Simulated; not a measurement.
# Ge_Ga in GaN (P6_3mc), charge +1, part 2 of 2

Wanted: the geometry of Ge_Ga at charge +1 in GaN (P6_3mc), and the states that it brings. We take a cell of 72 host atoms with 1 Ga taken out and 1 Ge put in.

Plane-wave PAW DFT, r2SCAN; relaxation and single points of a defect supercell at fixed charge in a uniform background.

So far: Set-up; Relaxing the atoms, r2SCAN.

## Step 3: Single point on the relaxed structure

Level of this step: plane-wave PAW DFT, r2SCAN; single point of a charged defect supercell on the structure relaxed with r2SCAN; PAW set soft_1.

Defect states can disperse in a cell of this size, so the energy is taken again at a 2×2×2 shifted mesh, on the relaxed structure. This run also reports how far each state near the gap is spread.

The sampling is now a 2×2×2 shifted mesh.

qp1.point/input.yaml reads:

```yaml
crystal:
  checkpoint: "../qp1.relax.run"
  host: checkpoint
total_charge: 1
basis:
  ecutwfc: 500
  xc_grid: 2
hamiltonian:
  xc: r2scan
  pseudopotentials: { kind: paw, paw: { folder: soft_1 } }
kpoints:
  mp_grid: { grid: [2, 2, 2], shift: [0.5, 0.5, 0.5] }
scf:
  occupations: { method: fermi_dirac, width: 0.01 }
  max_iter: 60
output:
  forces: true
  eigenvalues: true
  charged_corrections:
    epsilon: [5.83, 5.83, 6.02]
    static_epsilon: [10.1, 10.1, 11.19]
    defect_position: [0.444444, 0.555556, 0.499553]
  eigenstates: { localisation: true }
  populations: true
  band_densities: [{ bands: [v1, v1] }, { bands: [c1, c1] }]
  write_density: true
  write_potential: true
  volumetric_format: npy
  elf: true
checkpoint:
  read: "../qp1.relax.run"
  write: "../qp1.point.run"
  compress: false
  write_wavefunctions: false
  write_every: 100000
```

The run is started by

```
$ dft run input.yaml --threads 4 --pin off --max-ram 15073MiB --backend cpu --events-out ev --progress --plain --runs-dir out
```

Numbers of over 12 decimals in the logs are rounded to 6 here.

Log:

```text
[...]
crystal.checkpoint: the structure is that of <dir>, a `relax` run, at its step 5: its result, under r2scan at a charge of 1 e; 72 atoms read, 0 with a starting moment; crystal.structure_sha256 for this input is
[...]
Crystal: 72 atoms, lattice volume = 818.845 Å³
Basis set: ecut = 500 eV, 20899 PW (Γ), exchange–correlation on 144×144×160 points (8 copies of the dense FFT grid, shifted against one another)
Bands: 396, of which v1, the nominal top of the filled ones, is band 324 counted from 1 (323 counted from 0)
Symmetry: 1 space group operations
[...]
k-points: 4 of 8 (time reversal used)
[...]
Stability of the state it starts from, as read at its close in the unpolarized treatment: not read negative (Ritz values of 1 − χ₀K, real part plus size of imaginary part, from 1.1 to 1.4, by its mixing steps under no symmetry)
[...]
SCF iter   7: F=-150872.984577 eV  HF=-150872.984577 eV  |F-HF|=3.66e-8  |Δ(HF+E_count)|=   1.48e-8  Δρ=2.69e-6  dr2=4.12e-8  dr2_τ=2.97e-9  ethr=1.54e-11  ⟨swp⟩=9.0  Hψ=11466  notcnv=0
SCF 1 converged in 7 iterations: F = -150872.984577 eV  dr2 = 4.12e-8
[...]
SCF converged after 7 iterations
Free energy (F): -150872.984577 eV
[...]
Internal energy: -150872.984577 eV  (E = F + TS)
E sigma→0 (E₀):  -150872.984577 eV
Fermi energy:    11.024202 eV
[...]
--- Forces (eV/Å), atoms counted from 1 ---
  atom   1  Ga    -0.00955635     0.00475058     0.01087816
  atom   2  Ga     0.01704027     0.00431296     0.01094146
  [... 8 atoms left out ...]
  atom  11  N      0.02622236    -0.00061820    -0.00011523
  [... 1 atom left out ...]
  atom  13  Ga    -0.02865250    -0.00815683     0.00601559
  [... 20 atoms left out ...]
  atom  34  Ge     0.00387762    -0.00311766     0.01426266
  atom  35  N     -0.01156275     0.00262648    -0.00682822
  [... 1 atom left out ...]
  atom  37  Ga    -0.00366843    -0.00225944     0.00746198
  [... 2 atoms left out ...]
  atom  40  N     -0.00153667     0.00625872    -0.04535832
  [... 2 atoms left out ...]
  atom  43  N      0.00715086    -0.02491798     0.00107968
  [... 1 atom left out ...]
  atom  45  Ga    -0.00964118     0.01248910     0.00918533
  [... 12 atoms left out ...]
  atom  58  Ga     0.01038870     0.00239627     0.01036675
  [... 7 atoms left out ...]
  atom  66  Ga     0.00937139    -0.00305145     0.01137831
  [... 6 atoms left out ...]
  max |Σ_I F_I| component: 9.38e-3 eV/Å
[...]
F Makov-Payne    = n/a  (the rows are of the electrons' constant alone; dft place-levels tells what screens the charge)
[...]
--- Band table (eV) ---
[...]
[... further k-points left out ...]
--- Löwdin populations: 72 sites ---
  site symbol       q [e]
     0     Ga     12.1388
     1     Ga     12.1416
  [... 8 atoms left out ...]
    10      N      5.7832
  [... 1 atom left out ...]
    12     Ga     12.1419
  [... 20 atoms left out ...]
    33     Ge     12.8121
    34      N      5.7833
  [... 1 atom left out ...]
    36     Ga     12.1419
  [... 2 atoms left out ...]
    39      N      5.7866
  [... 2 atoms left out ...]
    42      N      5.7832
  [... 1 atom left out ...]
    44     Ga     12.1419
  [... 12 atoms left out ...]
    57     Ga     12.1417
  [... 7 atoms left out ...]
    65     Ga     12.1416
  [... 6 atoms left out ...]
  spilling = 0.001769 (of n_electrons = 648.000000)
--- Band densities, each state counted as filled ---
  window                                       electrons  max residual (eV)  cut levels
  bands: [v1, v1]                               2.000000            7.7e-10           0
  bands: [c1, c1]                               2.000000             1.5e-4           0
```

Run time: 2.6 min. Hardware: 4 threads of Arm Neoverse V2, shared host; peak memory 7.2 GiB.

The column dr2 measures how far the density is from self-consistency, as an energy; F and HF (Harris–Foulkes) agree once it is small.

Under r2SCAN at a 2×2×2 shifted mesh the largest force component on this structure is 0.05 eV/Å.

From eigenstates.tsv, first k-point; energies on the run's zero. The participation number counts the atoms that a state is spread over, of 72; bands count from 0.

| spin | band | energy (eV) | occupation | participation | largest share on | share |
| --- | --- | --- | --- | --- | --- | --- |
| both | 318 | 8.815 | 2.00 | 37.0 | N15 | 0.05 |
| both | 319 | 8.879 | 2.00 | 40.7 | N39 | 0.05 |
| both | 320 | 8.887 | 2.00 | 45.6 | N47 | 0.04 |
| both | 321 | 8.941 | 2.00 | 41.4 | N63 | 0.04 |
| both | 322 | 9.144 | 2.00 | 45.4 | N55 | 0.03 |
| both | 323 | 9.199 | 2.00 | 43.0 | N55 | 0.04 |
| both | 324 | 13.282 | 0.00 | 64.9 | Ge34 | 0.03 |
| both | 325 | 14.013 | 0.00 | 48.2 | Ge34 | 0.06 |
| both | 326 | 14.134 | 0.00 | 60.2 | N27 | 0.03 |
| both | 327 | 14.310 | 0.00 | 56.7 | Ge34 | 0.04 |
| both | 328 | 14.378 | 0.00 | 64.8 | Ge34 | 0.03 |

Under r2SCAN at the first k-point of a 2×2×2 shifted mesh, the highest filled state is spread over 43 of 72 atoms, and the lowest empty one, 4.08 eV above it, is spread over 65 of 72 atoms.

Valence electrons by atom (Löwdin), nearest atoms first, with the excess over far atoms of the same element, which can also hold differences between inequivalent host sites (the log counts sites from 0):

| atom | distance from the centre (Å) | electrons | excess |
| --- | --- | --- | --- |
| Ge34 | 0.01 | 12.812 | - |
| N35 | 1.88 | 5.783 | -0.028 |
| N43 | 1.88 | 5.783 | -0.028 |
| N40 | 1.89 | 5.787 | -0.025 |
| N11 | 1.89 | 5.783 | -0.028 |
| Ga45 | 3.18 | 12.142 | 0.002 |
| Ga37 | 3.19 | 12.142 | 0.002 |
| Ga13 | 3.19 | 12.142 | 0.002 |

Smooth density of the highest filled band in the ac plane at fractional y = 0.556, through the centre, with atoms of Ga and N and Ge within 0.45 Å of it.

Ten steps, logarithmic in the rise over the least value, from '0' (0.00 × 1e-2 Å⁻³) to '9' (2.71 × 1e-2 Å⁻³), each cell a mean:
```
536744666535644566536744676
531124676531014677531125677
420013555420013455420013555
100001222100001222200001222
000011000000000000000011000
333244210121132101333244211
578786411466675312578786412
589997411579896313589997412
466565311466565202466565301
122022100222122100121022100
001110000000000000001110011
125641222113421222125641233
324522344312312344314532455
320002444310002444310013555
210001233100001233100002343
000000010000000010000000111
110011100110011100110011100
343344311333244212343354322
578797422577786413578897422
589997412589997413689997412
466565311456465201466565301
121021100121011000121011000
112211111111211111112221111
347863344337853344347863444
```
Columns run along a (9.5 Å), rows up along c (10.4 Å). Atoms in or near the plane, at fractional coordinates: Ga at (0.11, 0.50), N at (0.11, 0.19), Ga at (0.11, 0.00), N at (0.11, 0.69), Ge at (0.44, 0.50), N at (0.44, 0.19), Ga at (0.44, 0.00), N at (0.44, 0.68), Ga at (0.78, 0.50), N at (0.78, 0.19), Ga at (0.78, 0.00), N at (0.78, 0.69).

Smooth density of the lowest empty band in the ac plane at fractional y = 0.556, through the centre, with atoms of Ga and N and Ge within 0.45 Å of it.

Values in units of 1e-2 Å⁻³, 13 rows by 16 columns, each cell a mean:
```
 0.1  0.1  0.1  0.1  0.1  0.1  0.1  0.0  0.1  0.1  0.1  0.1  0.0  0.1  0.1  0.1
 0.1  0.2  0.2  0.1  0.1  0.1  0.2  0.3  0.2  0.1  0.1  0.1  0.2  0.1  0.1  0.1
 0.2  0.1  0.1  0.2  0.4  0.4  0.3  0.2  0.3  0.5  0.3  0.1  0.1  0.1  0.2  0.3
 0.2  1.3  1.4  0.1  0.3  0.2  0.8  1.3  0.3  0.3  0.2  0.5  1.7  0.7  0.1  0.2
 0.1  1.2  1.3  0.1  0.1  0.1  1.8  3.9  0.5  0.1  0.1  0.4  1.7  0.6  0.1  0.1
 0.2  0.2  0.2  0.2  0.2  0.4  0.6  0.5  0.6  0.3  0.2  0.2  0.2  0.2  0.2  0.2
 0.2 -0.3 -0.1  0.2  0.1  0.3  0.4 -1.3  0.8  0.2  0.1  0.3 -0.6  0.2  0.1  0.1
 0.1  0.4  0.4  0.1  0.1  0.1  0.6  1.0  0.3  0.1  0.1  0.2  0.4  0.2  0.1  0.1
 0.2  0.2  0.2  0.2  0.2  0.2  0.2  0.2  0.2  0.2  0.2  0.2  0.2  0.2  0.2  0.2
 0.1  0.5  0.5  0.1  0.3  0.2  0.3  0.6  0.1  0.3  0.3  0.2  0.7  0.2  0.2  0.3
 0.2  1.9  2.1  0.2  0.1  0.1  1.2  2.4  0.4  0.1  0.1  0.7  2.6  0.9  0.1  0.1
 0.1  0.3  0.2  0.1  0.2  0.1  0.2  0.3  0.1  0.1  0.1  0.1  0.3  0.2  0.1  0.2
 0.2 -0.1  0.0  0.3  0.1  0.2  0.2 -0.2  0.3  0.1  0.2  0.3 -0.2  0.2  0.2  0.1
```
Columns run along a (9.5 Å), rows up along c (10.4 Å). Atoms in or near the plane, at fractional coordinates: Ga at (0.11, 0.50), N at (0.11, 0.19), Ga at (0.11, 0.00), N at (0.11, 0.69), Ge at (0.44, 0.50), N at (0.44, 0.19), Ga at (0.44, 0.00), N at (0.44, 0.68), Ga at (0.78, 0.50), N at (0.78, 0.19), Ga at (0.78, 0.00), N at (0.78, 0.69).

Valence density in the ac plane at fractional y = 0.556, through the centre, with atoms of Ga and N and Ge within 0.45 Å of it. It is the smooth field of the valence electrons, not physical close to the nuclei.

Ten steps, logarithmic in the rise over the least value, from '0' (0 e/Å³) to '9' (31 e/Å³), each cell a mean:
```
137852111137852111137852111
112221111112321111112321111
000000011000000011000000011
000000000000000000000000000
000000000000000000000000000
112221111112211111112221111
134442111134432111134442111
135542100135542100135542100
123431000124431000123431000
012221000012221000012221000
024531000024531000024531000
148962111148972111148972100
137852111137852111137852111
112211111112321111112221111
000000011000000111000000011
000000000000000000000000000
000000000000000000000000000
112221111112221111112221111
134442111134442111134442111
135542100135542100135542100
123431000123431000123431000
012211000012211000012210000
024531000024531000024531000
148962100148962100148962100
```
Columns run along a (9.5 Å), rows up along c (10.4 Å). Atoms in or near the plane, at fractional coordinates: Ga at (0.11, 0.50), N at (0.11, 0.19), Ga at (0.11, 0.00), N at (0.11, 0.69), Ge at (0.44, 0.50), N at (0.44, 0.19), Ga at (0.44, 0.00), N at (0.44, 0.68), Ga at (0.78, 0.50), N at (0.78, 0.19), Ga at (0.78, 0.00), N at (0.78, 0.69).

## Step 4: What came out

```
charge                                                                 : +1
total moment                                                           : none, the run has no spin polarisation
energy gained in the first finished relaxation of this state as set up : 1.95 eV, from the randomly displaced start
largest displacement from the ideal sites                              : 0.06 Å
neighbours of Ge34                                                     : N 1.88, N 1.88, N 1.88, N 1.89, Ga 3.19, Ga 3.19, Ga 3.19, Ga 3.19, Ga 3.19, Ga 3.20, Ga 3.20, Ga 3.20, Ga 3.20, Ga 3.20 Å
move of Ge34 off its site                                              : 0.00 Å
highest filled state at the first k-point                              : spread over 43 of 72 atoms
lowest empty state at the first k-point                                : 4.08 eV above it, spread over 65 of 72 atoms
```

In words: At charge +1 the cell relaxes by 1.95 eV from its start (a figure that depends in part on that start) in its first finished relaxation; after the last one (r2SCAN) atoms stand up to 0.06 Å from the ideal sites; at the first k-point the highest filled state is spread over 43 of 72 atoms and the lowest empty one lies 4.08 eV above it. The energy fell by 1.949 eV from the randomly displaced start; against the sites as typed, N40 ends farthest off, by 0.06 Å, once the mean shift is taken out. Limits: r2SCAN makes the gap too small and tends to spread out bound carriers.

[Logs are printed without paths, hosts, clocks, repeated set-up lines and the standing remarks that a program may print on its own settings, such as how far it seeks lower states.]

[Hosts, paths, dates, database ids (printed as entryN), source tags and the programs' standing remarks are cut or masked in the printed files.]

[A defect's name tells the site on which it was built; relaxed atoms can leave that site.]

[For some hosts the program warned that the k-mesh of the response run may be too coarse for force constants and the static dielectric constant; such warnings are not shown here.]
